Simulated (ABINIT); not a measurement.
PtSe2 (P-3m1), treated twice.

It takes space group P-3m1 (No. 164, trigonal). The conventional cell has a = 3.717 Å, b = 3.717 Å, c = 5.820 Å, α = 90.00°, β = 90.00°, γ = 120.00°. Nearest to Pt lie 6 Se at 2.52 Å. Se has 3 Pt at 2.52 Å nearest. Farther neighbours and most contacts between anions are not listed.

```
Pt Se
1.0
     3.71731    0.00000    0.00000
    -1.85865    3.21928    0.00000
     0.00000    0.00000    5.82007
Pt Se
1 2
Direct
  0.00000 0.00000 0.00000
  0.66667 0.33333 0.77461
  0.33333 0.66667 0.22539
```

The cell and positions are those that the Materials Project relaxed with its own functionals (PBE, PBE+U or r2SCAN), kept fixed. Spin-orbit coupling is left out unless a run names it.

The first (ABINIT, G0W0 on PBE, norm-conserving files, 3×3×2 mesh, 215 bands, screening to 163.3 eV, Godby-Needs plasmon pole) moved the gap on the mesh from 0.74 eV to 1.54 eV.

Q: What gap does the second give (ABINIT, evGW on PBE, norm-conserving files, 3×3×2 mesh, 215 bands, screening to 163.3 eV, Godby-Needs plasmon pole, carried to self-consistency)?

1.70 eV, that is +0.16 eV from the first. Updating W too weakens the screening and widens the gap further.

A denser mesh or path gives a starting gap of 0.60 eV: the GW mesh misses a band edge, so its gaps are not the fundamental one.

The 3×3×2 mesh is coarse for this cell, which bears on the long-range parts of exchange and screening.

Measured cost of this study's runs, whether or not they are used above (ABINIT, PBE, PtSe2, 3 atoms, cutoff 48 Ha), on shared hosts:

| run | k-mesh | bands | screening cutoff | frequencies | hardware | runs | wall time |
| --- | --- | --- | --- | --- | --- | --- | --- |
| SCF | 6×6×4 | – | – | – | 8 MPI ranks of AMD EPYC 9R45 (Zen 5) | 1 | 31 s |
| states at fixed density | 3×3×2 | 235 | – | – | 6 MPI ranks of AMD EPYC 9R45 (Zen 5) | 1 | 76 s |
| screening | 3×3×2 | 215 | 6 Ha | plasmon pole | 8 MPI ranks of AMD EPYC 9R45 (Zen 5) | 1 | 26 s |
| G0W0 self-energy | 3×3×2 | 215 | 6 Ha | plasmon pole | 8 MPI ranks of AMD EPYC 9R45 (Zen 5) | 1 | 13 s |
| screening, one cycle | 3×3×2 | 215 | 6 Ha | plasmon pole | 8 MPI ranks of AMD EPYC 9R45 (Zen 5) | 4 | 11 to 12 s each |
| evGW self-energy, one cycle | 3×3×2 | 215 | 6 Ha | plasmon pole | 8 MPI ranks of AMD EPYC 9R45 (Zen 5) | 2 | 61 to 63 s each |

Each time is that of one step. Some steps read the files of earlier runs, which need not all be listed here.

[Paths, hosts, dates, memory and timing lines, banners, echoed tables and standing remarks are left out of the program output.]

[Logs are printed without paths, hosts, clocks, repeated set-up lines and the standing remarks that a program may print on its own settings, such as how far it seeks lower states.]

[Runs of the session that timed out or met a known fault of the program may be left out.]

[Hosts, paths, dates, database ids (printed as entryN), source tags and the programs' standing remarks are cut or masked in the printed files.]

[G0W0 gaps are taken among the corrected bands and points alone; a level outside them can change the order at an edge.]

[Where the unnamed code stands beside ABINIT at settings called matched, ABINIT's density can come from a denser mesh and the files from another edition; pairs whose starting gaps differed by over 0.03 eV were left out, so agreement reads better than it is.]
